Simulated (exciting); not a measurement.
## Core excitons at the F K edge of SnF4

Aim: the F K absorption edge of SnF4 with the electron–hole interaction treated explicitly, and what each term of the kernel does.

Method: X-ray absorption, core-level Bethe-Salpeter equation, exchange and statically screened direct term, Tamm-Dancoff, all-electron LAPW+lo LDA, in exciting sodium.

### 1. Set-up

Symmetry: I4/mmm, No. 139, tetragonal system. The conventional cell has a = 4.050 Å, b = 4.050 Å, c = 7.930 Å, α = 90.00°, β = 90.00°, γ = 90.00°. Sn has 6 F at 1.88 to 2.02 Å nearest. Nearest to F lie 2 Sn at 2.02 Å. F has 1 Sn at 1.88 Å nearest. Farther neighbours and most contacts between anions are not listed.

Coordinates:

```xyz
5
Lattice="-2.0250 2.0250 3.9650 2.0250 -2.0250 3.9650 2.0250 2.0250 -3.9650" Properties=species:S:1:pos:R:3 pbc="T T T"
Sn    0.0000    0.0000    0.0000
F     2.0250    0.0000    0.0000
F     0.0000    2.0250    0.0000
F     0.0000    0.0000    6.0506
F     0.0000    0.0000    1.8794
```

Differences between curves are given as r.m.s. difference over r.m.s. height.

### 2. Ground state

The species files are the program's own, with muffin-tin radii set in the input.

The input, input.xml:

```
<input>
  <title>SnF4</title>
  <structure speciespath="." autormt="false" epslat="1.0e-5">
    <crystal>
      <basevect>-3.8266954017 3.8266954017 7.4927640828</basevect>
      <basevect>3.8266954017 -3.8266954017 7.4927640828</basevect>
      <basevect>3.8266954017 3.8266954017 -7.4927640828</basevect>
    </crystal>
    <species speciesfile="Sn.xml" rmt="1.997">
      <atom coord="0.0000000000 0.0000000000 0.0000000000"/>
    </species>
    <species speciesfile="F.xml" rmt="1.448">
      <atom coord="0.0000000000 0.5000000000 0.5000000000"/>
      <atom coord="0.5000000000 0.0000000000 0.5000000000"/>
      <atom coord="0.7630000000 0.7630000000 0.0000000000"/>
      <atom coord="0.2370000000 0.2370000000 0.0000000000"/>
    </species>
  </structure>
  <groundstate do="fromscratch" xctype="LDA_PW" ngridk="4 4 4" rgkmax="7" gmaxvr="14" nempty="8" swidth="0.001" maxscl="100" epsengy="1e-5"/>
</input>
```

On the command line:

```sh
$ OMP_NUM_THREADS=1 mpirun -n 2 exciting
```

Numbers of over 12 decimals in the logs are rounded to 6 here.

The program printed:

```text
EXCITING SODIUM started
********************************************************************************
* Ground-state run starting from atomic densities                              *
********************************************************************************
+ Starting initialization                                                      +
[... lattice and species ...]
 Spin treatment                             :    spin-unpolarised
 Number of Bravais lattice symmetries       :      16
[...]
+ Self-consistent loop stopped                                                 +
 STATE.OUT is written
********************************************************************************
* Groundstate module stopped                                                   *
********************************************************************************
 Total time spent (seconds)                 :       156.89
- CAUTION! Warnings have been written in file WARNING.OUT !                    -
| EXCITING SODIUM stopped                                                      =
[key lines of the parts left out:]
Total energy                               :     -6571.31057312
Fermi energy                               :         0.05588272
```

Wall time 2.6 min (2 MPI ranks of Arm Neoverse V1, shared host).

The warnings file holds hints only, no warning.

The mesh shows a gap of 3.32 eV. Core levels (Dirac, from the valence top):

| atom | level | energy (eV) |
| --- | --- | --- |
| Sn | 2s1/2 | -4364.8 |
| Sn | 2p1/2 | -4078.9 |
| Sn | 2p3/2 | -3848.6 |
| Sn | 3s1/2 | -836.0 |
| Sn | 3p1/2 | -719.7 |
| Sn | 3p3/2 | -677.6 |
| Sn | 3d3/2 | -471.3 |
| Sn | 3d5/2 | -462.6 |
| Sn | 4s1/2 | -126.5 |
| F | 1s1/2 | -648.4 |

### 3. A richer basis for the empty states

Each species file gets more local orbitals, built from u and its energy derivative at 0.15 Ha and u at 0.9 Ha.

input.xml is that of step 2.

The input, SPECIES.xml, added lines:

```
<lo l="L">  <!-- L = 0, 1, 2 -->
  <wf matchingOrder="0" trialEnergy="0.1500" searchE="false"/>
  <wf matchingOrder="1" trialEnergy="0.1500" searchE="false"/>
  <wf matchingOrder="0" trialEnergy="0.9000" searchE="false"/>
</lo>
```

On the command line:

```sh
$ OMP_NUM_THREADS=1 mpirun -n 2 exciting
```

The program printed:

```text
EXCITING SODIUM started
********************************************************************************
* Ground-state run starting from atomic densities                              *
********************************************************************************
+ Starting initialization                                                      +
[... lattice and species ...]
 Spin treatment                             :    spin-unpolarised
 Number of Bravais lattice symmetries       :      16
[...]
+ Self-consistent loop stopped                                                 +
 STATE.OUT is written
********************************************************************************
* Groundstate module stopped                                                   *
********************************************************************************
 Total time spent (seconds)                 :       209.84
- CAUTION! Warnings have been written in file WARNING.OUT !                    -
| EXCITING SODIUM stopped                                                      =
[key lines of the parts left out:]
Total energy                               :     -6571.31224483
Fermi energy                               :         0.05658719
```

Run time: 3.5 min. Hardware: 2 MPI ranks.

Against the first ground state the total energy moves by -9 meV an atom and the gap by 0.00 eV.

### 4. Screening, kernels and BSE for F atom 4

The absorber has 1 Sn at 1.88 Å (terminal, site symmetry 4mm).

input.xml, as its differences from that of step 3:

```diff
@@ -18,3 +18,20 @@
   </structure>
-  <groundstate do="fromscratch" xctype="LDA_PW" ngridk="4 4 4" rgkmax="7" gmaxvr="14" nempty="8" swidth="0.001" maxscl="100" epsengy="1e-5"/>
+  <groundstate do="skip" xctype="LDA_PW" ngridk="4 4 4" rgkmax="7" gmaxvr="14" nempty="8" swidth="0.001" maxscl="100" epsengy="1e-5"/>
+  <xs xstype="BSE" ngridk="3 3 4" ngridq="3 3 4" vkloff="0.097 0.273 0.493" rgkmax="7" nempty="28" gqmax="3" lmaxapwwf="5" lmaxemat="2" broad="0.01654" tevout="true">
+    <energywindow intv="23.458 25.075" points="439"/>
+    <screening screentype="full" nempty="49"/>
+    <BSE xas="true" xasspecies="2" xasatom="3" xasedge="K" bsetype="singlet" nstlxas="1 24"/>
+    <qpointset>
+      <qpoint>0 0 0</qpoint>
+    </qpointset>
+    <plan>
+      <doonly task="xsgeneigvec"/>
+      <doonly task="writepmatxs"/>
+      <doonly task="scrgeneigvec"/>
+      <doonly task="scrwritepmat"/>
+      <doonly task="screen"/>
+      <doonly task="scrcoulint"/>
+      <doonly task="exccoulint"/>
+    </plan>
+  </xs>
 </input>
```

The input, input.xml for the last start (plan only):

```
  <plan>
    <doonly task="bse"/>
  </plan>
```

On the command line:

```sh
$ OMP_NUM_THREADS=1 mpirun -n 2 exciting
$ OMP_NUM_THREADS=2 exciting
```

The program printed:

```text
| EXCITING SODIUM started for task xsgeneigvec ( 301)                          =
One-shot GS runs for BSE calculations
One-shot GS runs for k+qmt/2 grids
Info(xsgeneigvec): Generating eigenvectors for Q-point      1
Info(xsgeneigvec): Generation of eigenvectors finished
| EXCITING SODIUM started for task writepmatxs ( 320)                          =
Info(writepmatxs): Momentum matrix elements finished
| EXCITING SODIUM started for task scrgeneigvec ( 401)                         =
One-shot GS runs for BSE calculations
One-shot GS runs for k+qmt/2 grids
[...]
Info(setup_bse_block): Setting up RR part of hamiltonian
Info(setup_bse_block): Singlet spin state
Info(bse): Diagonalizing RR Hamiltonian (TDA)
Info(bse): Invoking Lapack routine ZHEEVR
      1728 eigen solutions found in the interval:
         i1=       1 i2=    1728
Info(bse): Writing excition energies and oscillator strengths to text file.
Info(makespectrum_dist): Making spectrum using formula for coupling with time reversed AR basis.
Info(makespectrum_dist): Using formalism for vanishing momentum transfer.
Info(writederived): Writing quantities derived from the macroscopic dielectric function.
Info(bselauncher): Spectrum finished for iqmt=  1
Info(bselauncher): All done for BSE type singlet
```

It took 22 min on 2 MPI ranks.

Wall time by task: xsgeneigvec 29 s, writepmatxs 7.8 s, scrgeneigvec 27 s, scrwritepmat 5.9 s, screen 8.8 min, scrcoulint 6.3 min, exccoulint 5.5 min, bse 6.3 s.

The F K spectrum of F atom 4 (energy from the Kohn–Sham onset, core level to the lowest empty state found on the meshes used, 650.31 eV; the ground-state mesh sets it, and the shifted mesh has its lowest transition 0.22 eV above it; Im ε scaled to the maximum of the singlet run; cut below the end of the band set):

```
E (eV)  isotropic  ε ⊥ c  ε ∥ c
  -5.5       0.02   0.01   0.05
  -5.0       0.03   0.01   0.07
  -4.5       0.04   0.01   0.10
  -4.0       0.06   0.01   0.15
  -3.5       0.10   0.01   0.27
  -3.0       0.20   0.01   0.58
  -2.5       0.55   0.01   1.63
  -2.0       0.80   0.01   2.37
  -1.5       0.31   0.02   0.90
  -1.0       0.17   0.03   0.45
  -0.5       0.15   0.05   0.35
   0.0       0.14   0.08   0.25
   0.5       0.13   0.09   0.22
   1.0       0.13   0.11   0.17
   1.5       0.13   0.13   0.13
   2.0       0.12   0.13   0.10
   2.5       0.13   0.15   0.09
   3.0       0.19   0.25   0.09
   3.5       0.40   0.55   0.10
   4.0       0.46   0.61   0.15
   4.5       0.33   0.34   0.31
   5.0       0.33   0.25   0.49
   5.5       0.33   0.26   0.47
   6.0       0.37   0.31   0.48
   6.5       0.32   0.30   0.36
   7.0       0.29   0.29   0.31
   7.5       0.29   0.28   0.30
   8.0       0.36   0.34   0.40
   8.5       0.65   0.67   0.60
   9.0       0.69   0.83   0.42
   9.5       0.43   0.51   0.26
  10.0       0.32   0.37   0.23
  10.5       0.26   0.28   0.21
  11.0       0.19   0.22   0.15
  11.5       0.19   0.22   0.12
  12.0       0.19   0.24   0.09
  12.5       0.14   0.18   0.08
  13.0       0.11   0.13   0.06
  13.5       0.09   0.11   0.05
  14.0       0.08   0.09   0.04
  14.5       0.07   0.08   0.04
  15.0       0.07   0.08   0.05
  15.5       0.08   0.09   0.06
  16.0       0.10   0.12   0.08
  16.5       0.14   0.16   0.11
  17.0       0.18   0.20   0.13
  17.5       0.22   0.26   0.15
  18.0       0.21   0.25   0.14
  18.5       0.21   0.25   0.15
  19.0       0.21   0.23   0.15
  19.5       0.15   0.17   0.13
  20.0       0.11   0.11   0.12
  20.5       0.09   0.09   0.09
  21.0       0.08   0.07   0.08
  21.5       0.07   0.06   0.08
  22.0       0.06   0.05   0.08
  22.5       0.06   0.05   0.07
  23.0       0.06   0.05   0.07
  23.5       0.07   0.06   0.07
```

Maxima (height): -2.2 eV (0.88), 3.7 eV (0.52), 6.0 eV (0.37), 8.8 eV (0.78), 11.8 eV (0.20) and 17.6 eV (0.23).

The Hamiltonian has 1728 rows. The lowest groups of eigenvalues and the brightest ones, on the scale above (the program counts from the shifted mesh's onset, 0.22 eV higher). Core spinors bring spin-forbidden partners, so dark means forbidden by spin or by symmetry, and the shifted mesh splits states that symmetry would keep together:

```
energy (eV)  states within 10 meV  relative strength
     -2.192                     1               dark
     -2.144                     1               1.00
     -0.643                     2              0.048
     -0.239                     2              0.023
     -0.026                     2              0.014
      0.123                     2              0.012
      3.772                     2               0.50
      8.562                     2               0.17
      8.709                     2               0.12
      8.761                     2               0.14
      8.823                     1               0.23
      8.973                     2              0.073
```

### 5. Screening, kernels and BSE for F atom 2

The absorber has 2 Sn at 2.02 Å (linear, site symmetry mmm). The screening of the first site is kept.

input.xml, as its differences from that of step 4:

```diff
@@ -20,5 +20,5 @@
   <xs xstype="BSE" ngridk="3 3 4" ngridq="3 3 4" vkloff="0.097 0.273 0.493" rgkmax="7" nempty="28" gqmax="3" lmaxapwwf="5" lmaxemat="2" broad="0.01654" tevout="true">
-    <energywindow intv="23.458 25.075" points="439"/>
+    <energywindow intv="23.503 25.120" points="439"/>
     <screening screentype="full" nempty="49"/>
-    <BSE xas="true" xasspecies="2" xasatom="3" xasedge="K" bsetype="singlet" nstlxas="1 24"/>
+    <BSE xas="true" xasspecies="2" xasatom="1" xasedge="K" bsetype="singlet" nstlxas="1 24"/>
     <qpointset>
@@ -27,7 +27,3 @@
     <plan>
-      <doonly task="xsgeneigvec"/>
       <doonly task="writepmatxs"/>
-      <doonly task="scrgeneigvec"/>
-      <doonly task="scrwritepmat"/>
-      <doonly task="screen"/>
       <doonly task="scrcoulint"/>
```

The input, input.xml for the last start (plan only):

```
  <plan>
    <doonly task="bse"/>
  </plan>
```

The program printed:

```text
| EXCITING SODIUM started for task writepmatxs ( 320)                          =
Info(writepmatxs): Momentum matrix elements finished
| EXCITING SODIUM started for task scrcoulint ( 440)                           =
Info(scrcoulintlauncher): Setting up screened Coulomb interaction matrix W.
Info(scrcoulintlauncher): Using momentum transfer vectors from list :   1 to  1
Info(scrcoulintlauncher): Calculating screened Coulomb interaction matrix W
Info(scrcoulintlauncher): Momentum transfer list index: iqmt=  1
[...]
Info(setup_bse_block): Setting up RR part of hamiltonian
Info(setup_bse_block): Singlet spin state
Info(bse): Diagonalizing RR Hamiltonian (TDA)
Info(bse): Invoking Lapack routine ZHEEVR
      1728 eigen solutions found in the interval:
         i1=       1 i2=    1728
Info(bse): Writing excition energies and oscillator strengths to text file.
Info(makespectrum_dist): Making spectrum using formula for coupling with time reversed AR basis.
Info(makespectrum_dist): Using formalism for vanishing momentum transfer.
Info(writederived): Writing quantities derived from the macroscopic dielectric function.
Info(bselauncher): Spectrum finished for iqmt=  1
Info(bselauncher): All done for BSE type singlet
```

Wall time 12 min (2 MPI ranks).

The F K spectrum of F atom 2 (energy from the Kohn–Sham onset, core level to the lowest empty state found on the meshes used, 651.56 eV; the ground-state mesh sets it, and the shifted mesh has its lowest transition 0.22 eV above it; Im ε scaled to the maximum of the singlet run; cut below the end of the band set):

| E (eV) | isotropic | ε ⊥ c | ε ∥ c |
| --- | --- | --- | --- |
| -4.5 | 0.02 | 0.03 | 0.01 |
| -4.0 | 0.02 | 0.03 | 0.01 |
| -3.5 | 0.03 | 0.04 | 0.01 |
| -3.0 | 0.04 | 0.06 | 0.01 |
| -2.5 | 0.07 | 0.09 | 0.01 |
| -2.0 | 0.11 | 0.17 | 0.01 |
| -1.5 | 0.26 | 0.38 | 0.01 |
| -1.0 | 0.69 | 1.02 | 0.02 |
| -0.5 | 0.56 | 0.82 | 0.03 |
| 0.0 | 0.30 | 0.43 | 0.04 |
| 0.5 | 0.23 | 0.33 | 0.04 |
| 1.0 | 0.21 | 0.29 | 0.04 |
| 1.5 | 0.18 | 0.25 | 0.04 |
| 2.0 | 0.16 | 0.21 | 0.05 |
| 2.5 | 0.16 | 0.21 | 0.06 |
| 3.0 | 0.22 | 0.29 | 0.10 |
| 3.5 | 0.37 | 0.47 | 0.16 |
| 4.0 | 0.79 | 1.01 | 0.34 |
| 4.5 | 1.00 | 1.03 | 0.94 |
| 5.0 | 0.80 | 0.55 | 1.31 |
| 5.5 | 0.45 | 0.38 | 0.58 |
| 6.0 | 0.34 | 0.34 | 0.34 |
| 6.5 | 0.30 | 0.31 | 0.29 |
| 7.0 | 0.26 | 0.26 | 0.24 |
| 7.5 | 0.24 | 0.25 | 0.22 |
| 8.0 | 0.31 | 0.34 | 0.26 |
| 8.5 | 0.44 | 0.43 | 0.46 |
| 9.0 | 0.42 | 0.21 | 0.83 |
| 9.5 | 0.27 | 0.15 | 0.50 |
| 10.0 | 0.21 | 0.14 | 0.35 |
| 10.5 | 0.18 | 0.13 | 0.27 |
| 11.0 | 0.15 | 0.12 | 0.20 |
| 11.5 | 0.16 | 0.15 | 0.17 |
| 12.0 | 0.13 | 0.10 | 0.18 |
| 12.5 | 0.12 | 0.07 | 0.21 |
| 13.0 | 0.11 | 0.06 | 0.21 |
| 13.5 | 0.09 | 0.06 | 0.16 |
| 14.0 | 0.08 | 0.06 | 0.11 |
| 14.5 | 0.07 | 0.06 | 0.09 |
| 15.0 | 0.08 | 0.07 | 0.08 |
| 15.5 | 0.10 | 0.10 | 0.10 |
| 16.0 | 0.12 | 0.12 | 0.13 |
| 16.5 | 0.15 | 0.15 | 0.14 |
| 17.0 | 0.16 | 0.15 | 0.18 |
| 17.5 | 0.21 | 0.17 | 0.28 |
| 18.0 | 0.19 | 0.17 | 0.24 |
| 18.5 | 0.18 | 0.17 | 0.20 |
| 19.0 | 0.14 | 0.14 | 0.16 |
| 19.5 | 0.12 | 0.12 | 0.12 |
| 20.0 | 0.10 | 0.10 | 0.09 |
| 20.5 | 0.09 | 0.09 | 0.07 |
| 21.0 | 0.08 | 0.09 | 0.06 |
| 21.5 | 0.07 | 0.08 | 0.06 |
| 22.0 | 0.08 | 0.08 | 0.06 |
| 22.5 | 0.07 | 0.08 | 0.06 |
| 23.0 | 0.08 | 0.09 | 0.07 |
| 23.5 | 0.09 | 0.09 | 0.08 |

Maxima (height): -0.8 eV (0.78), 4.5 eV (1.00), 8.5 eV (0.44) and 17.6 eV (0.21).

The Hamiltonian has 1728 rows. The lowest groups of eigenvalues and the brightest ones, on the scale above (the program counts from the shifted mesh's onset, 0.22 eV higher). Core spinors bring spin-forbidden partners, so dark means forbidden by spin or by symmetry, and the shifted mesh splits states that symmetry would keep together:

```csv
energy (eV),states within 10 meV,relative strength
-1.436,2,5.2e-4
-0.878,1,dark
-0.835,1,1.00
-0.533,2,0.026
-0.120,2,0.044
0.066,2,0.013
4.043,1,0.53
4.415,1,0.58
4.807,1,0.50
4.955,2,0.11
8.409,1,0.31
8.932,2,0.25
```

### 6. Independent particles

input.xml, as its differences from that of step 5:

```diff
@@ -22,3 +22,3 @@
     <screening screentype="full" nempty="49"/>
-    <BSE xas="true" xasspecies="2" xasatom="1" xasedge="K" bsetype="singlet" nstlxas="1 24"/>
+    <BSE xas="true" xasspecies="2" xasatom="1" xasedge="K" bsetype="IP" nstlxas="1 24"/>
     <qpointset>
@@ -27,5 +27,3 @@
     <plan>
-      <doonly task="writepmatxs"/>
-      <doonly task="scrcoulint"/>
-      <doonly task="exccoulint"/>
+      <doonly task="bse"/>
     </plan>
```

On the command line:

```sh
$ OMP_NUM_THREADS=2 exciting
```

The program printed:

```text
| EXCITING SODIUM started for task bse ( 445)                                  =
Info(bselauncher): Init time:    1.055313
Info(bselauncher): Setting up and diagonalizing BSE Hamiltonian.
Info(bselauncher): Using momentum transfer vectors from list :   1 to  1
Info(bselauncher): Distributing qmt-points over   1 processes.
Info(bselauncher): BSE type: IP
Info(bselauncher): Momentum transfer list index: iqmt=  1
Info(bselauncher): Momentum transfer: vqmtl=   0.000   0.000   0.000
Info(bse): Inspecting occupations...
Info(setranges_modxs): Number of non-reduced k-points:       36
[...]
highest unoccupied state:  48
  Opening gap with a scissor of:      0.000/H      0.000/eV
Info(select_transitions): Number of participating transitions:    1728
Info(bse): Selecting transitions...
Info(bse):bsegap (eV):   651.778142
Info(bse): IP requested, nothing much to do
Info(bse): Writing excition energies and oscillator strengths to text file.
Info(makespectrum_dist): Making spectrum using formula for coupling with time reversed AR basis.
Info(makespectrum_dist): Using formalism for vanishing momentum transfer.
Info(writederived): Writing quantities derived from the macroscopic dielectric function.
Info(bselauncher): Spectrum finished for iqmt=  1
Info(bselauncher): All done for BSE type IP
```

The job ended after 3 s (2 threads).

Maxima (height): 2.7 eV (0.27), 8.6 eV (0.64), 11.8 eV (0.44) and 19.9 eV (0.27). The spectrum differs from the singlet run by 85 % r.m.s. Moving the earlier curve by +3.5 eV leaves 39 %. The highest maximum lies at 8.6 eV (0.64), against 4.5 eV (1.00).

[end of part 1 of 2]

[Banner, clock and machine lines of the logs are left out without a mark of their own.]

[Logs are printed without paths, hosts, clocks, repeated set-up lines and the standing remarks that a program may print on its own settings, such as how far it seeks lower states.]

[Hosts, paths, dates, database ids (printed as entryN), source tags and the programs' standing remarks are cut or masked in the printed files.]
